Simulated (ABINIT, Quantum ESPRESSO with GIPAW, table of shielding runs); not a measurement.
# AgBr in space group Fm-3m: GIPAW and the converse approach side by side, part 2 of 2

Aim: the absolute shielding of each site of AgBr in space group Fm-3m by linear response (GIPAW) and by the converse method, at several levels.

ABINIT 10.8.3 and Quantum ESPRESSO with GIPAW.

So far: The starting structure; GIPAW: ground state; GIPAW: response.

The database entry behind the starting cell differs from later determinations by our own check (about 0.6 % short of the room-temperature cell), so it need not match the best structure at ambient conditions.

## 4. Converse method: dipole on Ag1; PBE, zora 0, 18 Ha, 4×4×4 (4 shifts)

Level of this step: DFT, PBE, plane-wave PAW (JTH 2.0), scalar-relativistic datasets, non-relativistic dipole terms (zora 0), shielding from the orbital moment that a nuclear dipole induces (ABINIT).

A nuclear dipole of one atomic unit is put on one atom. The ground state with the dipole is followed by the k-derivatives of the wave functions, and the induced orbital moment, with its sign turned, is the shielding tensor applied to the dipole's direction; the site's symmetry gives the rest. The dipole breaks time reversal, so the whole zone is sampled. JTH 2.0 datasets hold the cores' Lamb term.

Input file run.abi:

```
ndtset 2
acell 3*1.0 Angstrom
rprim
  0.00000000 2.87015000 2.87015000
  2.87015000 0.00000000 2.87015000
  2.87015000 2.87015000 0.00000000
natom 2
ntypat 2
znucl 47 35
typat 1 2
xred
  0.00000000 0.00000000 0.00000000
  0.50000000 0.50000000 0.50000000
pseudos "Ag_PBE_JTH.xml, Br_PBE_JTH.xml"
ecut 18
pawecutdg 36
pawovlp -1
kptopt 3
ngkpt 4 4 4
nshiftk 4
shiftk 0.5 0.5 0.5  0.5 0 0  0 0.5 0  0 0 0.5
nband 9
occopt 1
nsym 1
symmorphi 0
istwfk *1
chkprim 0
chksymbreak 0
chksymtnons 0
optforces 0
optstress 0
pawcpxocc 2
usexcnhat 0
paral_atom 0
paral_kgb 0
prtden 0
prteig 0
prtebands 0
prtgsr 0
natnd 1
iatnd 1
atndlist 1 0 0
tolvrs1 1d-11
nstep1 50
rfddk2 1
rfdir2 1 1 1
iscf2 -3
getwfk2 -1
orbmag2 2
tolwfr2 1d-18
nstep2 30
prtwf2 0
```

Launch:

```
$ abinit run.abi > log
```

Numbers of over 12 decimals in the logs are rounded to 6 here.

The log of the run:

```text
DATASET    1 : space group P1 (#  1); Bravais aP (primitive triclinic)
[...]
Values of the parameters that define the memory need for DATASET  1.
     intxc =       0    ionmov =       0      iscf =      17    lmnmax =      18
     lnmax =       6     mgfft =      30  mpssoang =       3    mqgrid =    3001
     natom =       2  nloc_mem =       2    nspden =       1   nspinor =       1
    nsppol =       1      nsym =       1    n1xccc =       1    ntypat =       2
    occopt =       1   xclevel =       2
       mpw =        1185          nfft =       27000          nkpt =         256
 PAW method is used; the additional fine FFT grid is defined by:
   mgfftf=        45    nfftf =     91125
[...]
DATASET    2 : space group P1 (#  1); Bravais aP (primitive triclinic)
[...]
Values of the parameters that define the memory need for DATASET  2 (RF).
     intxc =       0      iscf =      -3    lmnmax =      18     lnmax =       6
     mgfft =      30  mpssoang =       3    mqgrid =    3001     natom =       2
  nloc_mem =       2    nspden =       1   nspinor =       1    nsppol =       1
      nsym =       1    n1xccc =       1    ntypat =       2    occopt =       1
   xclevel =       2
      nfft =       27000          nkpt =         256
[...]
acell      1.8897261259E+00  1.8897261259E+00  1.8897261259E+00 Bohr
              amu      1.07868200E+02  7.99040000E+01
         atndlist      1.0000000000E+00  0.0000000000E+00  0.0000000000E+00
[...]
ecut      1.80000000E+01 Hartree
           getwfk1          0
           getwfk2         -1
            iatnd        1    0
             iscf1         17
             iscf2         -3
              ixc     -101130
           jdtset        1    2
     [kpt list left out]
           kptopt           3
         kptrlatt        4   -4    4     -4    4    4     -4   -4    4
[...]
natnd           1
            natom           2
            nband           9
           ndtset           2
            ngfft          30      30      30
          ngfftdg          45      45      45
             nkpt         256
            nstep1         50
            nstep2         30
             nsym           1
           ntypat           2
        nucdipmom      1.0000000000E+00  0.0000000000E+00  0.0000000000E+00
[...]
occ      2.000000  2.000000  2.000000  2.000000  2.000000  2.000000
[...]
optforces           0
        optstress           0
           orbmag1          0
           orbmag2          2
        pawcpxocc           2
        pawecutdg      3.60000000E+01 Hartree
          pawovlp     -1.0000000000E+00
[...]
rfddk1          0
            rfddk2          1
            rprim      0.0000000000E+00  2.8701500000E+00  2.8701500000E+00
[...]
shiftk      5.00000000E-01  5.00000000E-01  5.00000000E-01
          spgroup           1
        symmorphi           0
           tolvrs1     1.00000000E-11
           tolvrs2     0.00000000E+00
           tolwfr1     0.00000000E+00
           tolwfr2     1.00000000E-18
            typat      1  2
        usexcnhat           0
           useylm           1
     [wtk list left out]
[...]
xred      0.0000000000E+00  0.0000000000E+00  0.0000000000E+00
[...]
znucl       47.00000   35.00000
[...]
dimensions: {natom: 2, nkpt: 256, mband: 9, nsppol: 1, nspinor: 1, nspden: 1, mpw: 1185, }
cutoff_energies: {ecut:  18.0, pawecutdg:  36.0, }
electrons: {nelect:   1.80000000E+01, charge:   0.00000000E+00, occopt:   1.00000000E+00, tsmear:   1.00000000E-02, }
[...]
Unit cell volume ucvol=  3.1910998E+02 bohr^3
[...]
Coarse grid specifications (used for wave-functions):
[...]
Fine grid specifications (used for densities):
[...]
1.26739377E+03                                ecore*ucvol(ha*bohr**3)
[...]
solver: {iscf: 17, nstep: 50, nline: 4, wfoptalg: 10, }
tolerances: {tolvrs: 1.00E-11, }
[...]
ETOT  1  -51.786368362511    -5.179E+01 7.847E-02 1.288E+00
 ETOT  2  -51.846642191505    -6.027E-02 2.923E-04 8.133E-01
 ETOT  3  -51.844653147611     1.989E-03 8.996E-05 1.603E-01
 ETOT  4  -51.844440257119     2.129E-04 3.688E-05 2.939E-03
 ETOT  5  -51.844437458953     2.798E-06 1.652E-06 6.634E-04
 ETOT  6  -51.844438390378    -9.314E-07 6.106E-07 1.408E-04
 ETOT  7  -51.844437988317     4.021E-07 3.320E-08 1.228E-05
 ETOT  8  -51.844438019966    -3.165E-08 2.489E-08 6.550E-06
 ETOT  9  -51.844437979740     4.023E-08 4.957E-09 7.468E-08
 ETOT 10  -51.844437982640    -2.899E-09 2.621E-11 7.651E-08
 ETOT 11  -51.844437982374     2.654E-10 1.694E-11 7.331E-09
 ETOT 12  -51.844437982359     1.572E-11 1.735E-12 8.605E-12

 At SCF step   12       nres2   =  8.61E-12 < tolvrs=  1.00E-11 =>converged.
[...]
comment   : Summary of ground state results
[...]
etotal    :  -5.18444380E+01
entropy   :   0.00000000E+00
fermie    :   2.03670475E-02

[...]
f-sum rule ratio=    7.9127610853E-01
 Expectation of eigenvalue derivatives (hartree) for nkpt= 256  k points:
  (in case of degenerate eigenvalues, averaged derivative)
 [levels by k-point left out]

 Nine components of 2nd-order total energy (hartree) are
 1,2,3: 0th-order hamiltonian combined with 1st-order wavefunctions
     kin0=   3.89718831E+01 eigvalue=   1.75806057E+00  local=  -2.44249357E+01  nclr dpl0=   5.49092100E-09
 4,5,6: 1st-order hamiltonian combined with 1st and 0th-order wfs
     kin1=  -2.86711181E+01  Hartree=   0.00000000E+00     xc=   0.00000000E+00  nclr dpl1=   1.29608814E-10
 7,8,9: eventually, occupation + non-local contributions
    edocc=   0.00000000E+00     enl0=   6.83402115E+00   enl1=  -1.76971664E+01
 10: eventually, PAW "on-site" Hxc contribution: epaw1=   0.00000000E+00
 1-10 gives the relaxation energy (to be shifted if some occ is /=2.0)
   erelax=  -2.32292554E+01
 11 Contribution from 1st-order change of wavefunctions overlap
 eovl1 =  -4.51131487E-02
  No Ewald or frozen-wf contrib.: the relaxation energy is the total one
 2DEtotal=   -0.2322925540E+02 Ha. Also 2DEtotal=   -0.632100240805E+03 eV
    (  non-var. 2DEtotal :   -2.3229255397E+01 Ha)
[...]
symkpt : not enough symmetry to change the number of k points.

 Initialisation of the first-order wave-functions :
  ireadwf=   0
[...]
solver: {iscf: -3, nstep: 30, nline: 4, wfoptalg: 10, }
tolerances: {tolwfr: 1.00E-18, }
[...]
ETOT 10  -23.229255380437      1.066E-14 9.988E-19 0.000E+00

 At SCF step   10   max residual=  9.99E-19 < tolwfr=  1.00E-18 =>converged.
[...]
----iterations are completed or convergence reached----
[...]
f-sum rule ratio=    7.9127610926E-01
 Expectation of eigenvalue derivatives (hartree) for nkpt= 256  k points:
  (in case of degenerate eigenvalues, averaged derivative)
 [levels by k-point left out]

 Nine components of 2nd-order total energy (hartree) are
 1,2,3: 0th-order hamiltonian combined with 1st-order wavefunctions
     kin0=   3.89718830E+01 eigvalue=   1.75806060E+00  local=  -2.44249358E+01  nclr dpl0=   5.49037954E-09
 4,5,6: 1st-order hamiltonian combined with 1st and 0th-order wfs
     kin1=  -2.86711182E+01  Hartree=   0.00000000E+00     xc=   0.00000000E+00  nclr dpl1=   1.29467047E-10
 7,8,9: eventually, occupation + non-local contributions
    edocc=   0.00000000E+00     enl0=   6.83402122E+00   enl1=  -1.76971663E+01
 10: eventually, PAW "on-site" Hxc contribution: epaw1=   0.00000000E+00
 1-10 gives the relaxation energy (to be shifted if some occ is /=2.0)
   erelax=  -2.32292554E+01
 11 Contribution from 1st-order change of wavefunctions overlap
 eovl1 =  -4.51131488E-02
  No Ewald or frozen-wf contrib.: the relaxation energy is the total one
 2DEtotal=   -0.2322925538E+02 Ha. Also 2DEtotal=   -0.632100240364E+03 eV
    (  non-var. 2DEtotal :   -2.3229255381E+01 Ha)
[...]
symkpt : not enough symmetry to change the number of k points.

 Initialisation of the first-order wave-functions :
  ireadwf=   0
[...]
solver: {iscf: -3, nstep: 30, nline: 4, wfoptalg: 10, }
tolerances: {tolwfr: 1.00E-18, }
[...]
ETOT  2  -23.229122049112     -3.165E-02 4.470E-04 0.000E+00
 ETOT  3  -23.229254456193     -1.324E-04 3.995E-06 0.000E+00
 ETOT  4  -23.229255434647     -9.785E-07 5.265E-08 0.000E+00
 ETOT  5  -23.229255443702     -9.055E-09 5.537E-10 0.000E+00
 ETOT  6  -23.229255443796     -9.433E-11 7.538E-12 0.000E+00
 ETOT  7  -23.229255443797     -1.052E-12 8.268E-14 0.000E+00
 ETOT  8  -23.229255443797     -3.553E-14 1.121E-15 0.000E+00
 ETOT  9  -23.229255443797      1.421E-14 1.249E-17 0.000E+00
 ETOT 10  -23.229255443797      7.105E-15 9.988E-19 0.000E+00

 At SCF step   10   max residual=  9.99E-19 < tolwfr=  1.00E-18 =>converged.
[...]
----iterations are completed or convergence reached----
[...]
f-sum rule ratio=    7.9127611242E-01
 Expectation of eigenvalue derivatives (hartree) for nkpt= 256  k points:
  (in case of degenerate eigenvalues, averaged derivative)
 [levels by k-point left out]

 Nine components of 2nd-order total energy (hartree) are
 1,2,3: 0th-order hamiltonian combined with 1st-order wavefunctions
     kin0=   3.89718834E+01 eigvalue=   1.75806058E+00  local=  -2.44249361E+01  nclr dpl0=   5.49033083E-09
 4,5,6: 1st-order hamiltonian combined with 1st and 0th-order wfs
     kin1=  -2.86711183E+01  Hartree=   0.00000000E+00     xc=   0.00000000E+00  nclr dpl1=   1.29503533E-10
 7,8,9: eventually, occupation + non-local contributions
    edocc=   0.00000000E+00     enl0=   6.83402130E+00   enl1=  -1.76971663E+01
 10: eventually, PAW "on-site" Hxc contribution: epaw1=   0.00000000E+00
 1-10 gives the relaxation energy (to be shifted if some occ is /=2.0)
   erelax=  -2.32292554E+01
 11 Contribution from 1st-order change of wavefunctions overlap
 eovl1 =  -4.51131487E-02
  No Ewald or frozen-wf contrib.: the relaxation energy is the total one
 2DEtotal=   -0.2322925544E+02 Ha. Also 2DEtotal=   -0.632100242088E+03 eV
    (  non-var. 2DEtotal :   -2.3229255445E+01 Ha)
[...]
Orbital magnetic moment computed with DFPT derivative wavefunctions

 Orbital magnetic moment, Cartesian directions :
 -3.30547513E-03  5.22070005E-10  8.71404229E-10

 Chern vector, Cartesian directions :
 -3.90508430E-07  1.90753547E-10 -3.88050365E-10

 Orbital magnetic moment, term-by-term breakdown :
     rho(1) CC :   6.53771170E-04 -3.85834231E-10  1.28449683E-09
    rho(1) VV1 :   8.22273245E-05  6.14316797E-11 -6.47580030E-11
    rho(1) VV2 :  -7.59816326E-08 -6.37311841E-13  4.79861510E-13
     rho(0) NL :  -1.55750590E-03  3.06804478E-10 -1.41424185E-10
   <L_R> terms :   2.30090298E-03  5.40288619E-10 -2.07433332E-10
 <A0.An> terms :  -1.10936039E-04  1.67715867E-14  4.30532140E-14
    Lamb terms :  -4.67385868E-03  0.00000000E+00  0.00000000E+00
 Chern vector, term-by-term breakdown :
  Ch CC :  -8.61716946E-07  1.92438162E-10 -3.90098408E-10
 Ch vv1 :   4.71208515E-07 -1.68461524E-12  2.04804375E-12
 Ch vv2 :  -1.01908651E-20  2.42834023E-21 -6.00264482E-22
[...]
---- first-order wavefunction calculations are completed ----

 respfn : d/dk was computed, but no 2DTE, so no DDB output.

== END DATASET(S) ==

[key lines of the parts left out:]
Total energy DC (eV): -2.15585728752527E+05
```

Along the dipole the shielding is 3305.5 ppm. The Chern vector, which should vanish, has length 3.9e-07. In mesh series on salts like this, lengths over 2.5e-7 went with errors from several ppm on light ions to many hundreds on heavy ones, so the run counts as not converged.

## 5. Converse method: dipole on Ag1; PBE, zora 0, 18 Ha, 3×3×3 (4 shifts)

Against the first converse run the mesh is changed, to see how fast the orbital moment converges.

run.abi, as its differences from that of step 4:

```diff
@@ -18,3 +18,3 @@
 kptopt 3
-ngkpt 4 4 4
+ngkpt 3 3 3
 nshiftk 4
```

Launch:

```
$ abinit run.abi > log
```

The log of the run:

```text
[... set-up and SCF cycles left out ...]

 Orbital magnetic moment computed with DFPT derivative wavefunctions

 Orbital magnetic moment, Cartesian directions :
 -3.32547657E-03  2.28526540E-09 -3.69074693E-09

 Chern vector, Cartesian directions :
 -1.58806964E-06 -1.70590713E-10  1.49331286E-10

 Orbital magnetic moment, term-by-term breakdown :
     rho(1) CC :   6.37201327E-04  1.79121462E-09 -3.04982809E-09
    rho(1) VV1 :   8.08862796E-05 -1.15337305E-11 -4.59220977E-12
    rho(1) VV2 :  -7.47517861E-08 -1.12599643E-13  8.74492951E-14
     rho(0) NL :  -1.55828223E-03  2.64146264E-10  7.76949657E-11
   <L_R> terms :   2.29958911E-03  2.41558794E-10 -7.14119312E-10
 <A0.An> terms :  -1.10937622E-04 -7.94255582E-15  1.02665212E-14
    Lamb terms :  -4.67385868E-03  0.00000000E+00  0.00000000E+00
 Chern vector, term-by-term breakdown :
  Ch CC :  -2.05379034E-06 -1.71058480E-10  1.49291991E-10
 Ch vv1 :   4.65720696E-07  4.67766724E-13  3.92953919E-14
 Ch vv2 :  -3.44107135E-22  1.84323866E-22 -1.70764514E-21
[...]
---- first-order wavefunction calculations are completed ----

 respfn : d/dk was computed, but no 2DTE, so no DDB output.

== END DATASET(S) ==
```

Along the dipole the shielding is 3325.5 ppm. The Chern vector, which should vanish, has length 1.6e-06. In mesh series on salts like this, lengths over 2.5e-7 went with errors from several ppm on light ions to many hundreds on heavy ones, so the run counts as not converged.

## 6. Converse method: dipole on Ag1; PBE, zora 3, 18 Ha, 3×3×3 (4 shifts)

Against a zora 0 run on the same mesh, two-component wave functions with spin-orbit coupling and the ZORA dipole terms are switched on, to see what they add.

run.abi, as its differences from that of step 5:

```diff
@@ -21,4 +21,6 @@
 shiftk 0.5 0.5 0.5  0.5 0 0  0 0.5 0  0 0 0.5
-nband 9
+nband 18
 occopt 1
+zora 3
+nspinor 2
 nsym 1
```

Launch:

```
$ abinit run.abi > log
```

The log of the run:

```text
[... set-up and SCF cycles left out ...]

 Orbital magnetic moment computed with DFPT derivative wavefunctions

 Orbital magnetic moment, Cartesian directions :
 -3.54281473E-03 -5.76332979E-10  1.29557476E-10

 Chern vector, Cartesian directions :
 -1.75256078E-06 -1.97164113E-12 -2.95308498E-12

 Orbital magnetic moment, term-by-term breakdown :
     rho(1) CC :   4.84561722E-04 -3.37258575E-10  1.47728101E-11
    rho(1) VV1 :   9.01640471E-05  1.36167248E-12  1.07044369E-13
    rho(1) VV2 :  -1.04040125E-07 -1.35786629E-13  1.29012888E-14
     rho(0) NL :  -1.60513571E-03  1.38350497E-11  2.61115400E-10
   <L_R> terms :   2.27248535E-03 -2.54140817E-10 -1.46446176E-10
 <A0.An> terms :  -1.10927407E-04  5.47738390E-15 -4.50400365E-15
    Lamb terms :  -4.67385868E-03  0.00000000E+00  0.00000000E+00
 Chern vector, term-by-term breakdown :
  Ch CC :  -1.95998241E-06 -1.93111283E-12 -2.99362609E-12
 Ch vv1 :   2.07421625E-07 -4.05282953E-14  4.05411061E-14
 Ch vv2 :   2.11758237E-22 -6.15109929E-22  6.25678704E-22
[...]
---- first-order wavefunction calculations are completed ----

 respfn : d/dk was computed, but no 2DTE, so no DDB output.

== END DATASET(S) ==
```

Along the dipole the shielding is 3542.8 ppm. The Chern vector, which should vanish, has length 1.8e-06. In mesh series on salts like this, lengths over 2.5e-7 went with errors from several ppm on light ions to many hundreds on heavy ones, so the run counts as not converged.

## 7. Cost against result

The runs with the dipole on the other atom differ from those above in iatnd alone.

```tsv
level	dipole on	shielding along it (ppm)	Chern vector
PBE, zora 0, 18 Ha, 4×4×4 (4 shifts)	Ag1	3305.5	3.9e-07
PBE, zora 0, 18 Ha, 4×4×4 (4 shifts)	Br2	2434.5	5.5e-07
PBE, zora 0, 18 Ha, 3×3×3 (4 shifts)	Ag1	3325.5	1.6e-06
PBE, zora 0, 18 Ha, 3×3×3 (4 shifts)	Br2	2306.1	3.8e-06
PBE, zora 3, 18 Ha, 3×3×3 (4 shifts)	Ag1	3542.8	1.8e-06
PBE, zora 3, 18 Ha, 3×3×3 (4 shifts)	Br2	2313.0	3.3e-06
```

Isotropic shieldings in ppm, all without the macroscopic shape term. Core time is summed over the runs of a row, on shared hosts.

```tsv
method	functional	relativity	cutoff	mesh	core time	σ Ag1	σ Br2
GIPAW (in doubt)	PBE	scalar	70 Ry	7×7×7	16 min	3271.2	2358.3
converse (too coarse for a site)	PBE	zora 0	18 Ha	4×4×4, 4 shifts	-	3305.5	2434.4
converse (too coarse for a site)	PBE	zora 0	18 Ha	3×3×3, 4 shifts	-	3325.5	2306.2
converse (too coarse for a site)	PBE	zora 3	18 Ha	3×3×3, 4 shifts	-	3542.8	2313.0
```

## 8. Outcome

| Item | Value |
| --- | --- |
| σ_iso of 109Ag (Ag1), GIPAW, in doubt | 3271.2 ppm |
| σ_iso of 109Ag (Ag1), converse, zora 0, not converged | 3305.5 ppm |
| σ_iso of 81Br (Br2), GIPAW, in doubt | 2358.3 ppm |
| σ_iso of 81Br (Br2), converse, zora 0, not converged | 2434.4 ppm |

**Reading.** On the finest mesh the Chern vector is over 2.5e-7 for the dipole on Ag1 and Br2, so the converse value there is not converged with mesh or cutoff. The converse values lie +34.3 ppm (Ag1) and +76.2 ppm (Br2) from GIPAW's, which are in doubt themselves. The two sets of PAW files freeze different cores on Ag1 (4476 against 4674 ppm) and Br2 (2721 against 3103 ppm), so valence and core share the total differently. GIPAW's own mesh and cutoff were not varied. From mesh 3×3×3, 4 shifts to 4×4×4, 4 shifts the converse values move by -20.0 ppm (Ag1) and +128.3 ppm (Br2). Going from zora 0 to zora 3 on the same mesh moves Ag1 by +217.3 ppm and Br2 by +6.8 ppm. These runs aren't converged for every site and their mesh errors needn't cancel: the change is no larger than three times the last mesh step on Br2, so there it can't be told from mesh error. That step holds the scalar ZORA dipole terms as well as spin-orbit coupling, for the valence alone: the frozen cores keep their Lamb term, so their own relativistic and spin response is missing. The spin response has no exchange-correlation kernel (nspden 1). The GIPAW run fails our soundness test (its mesh may be too coarse for these ions, by the f-sum rule or their weight), so its values are no yardstick here and agreement or difference proves little. GIPAW's log warns of levels that differ between two diagonalisations, on empty bands alone, which the response doesn't use. pw.x replaced augmentation functions and says that this moves results, a possible part of the difference between the programs. This build of gipaw.x prints that it isn't audited and that its numbers are no references by themselves. Atoms are fixed at the given structure, with no thermal motion. The shape term of a sphere, left out, would add about 14 ppm to every shielding, by GIPAW's valence susceptibility.

[Banner, clock, file and dataset-listing lines were taken out of the logs.]

[Logs are printed without paths, hosts, clocks, repeated set-up lines and the standing remarks that a program may print on its own settings, such as how far it seeks lower states.]

[Hosts, paths, dates, database ids (printed as entryN), source tags and the programs' standing remarks are cut or masked in the printed files.]

[This study's Quantum ESPRESSO runs used a patched development version (8.0dev).]
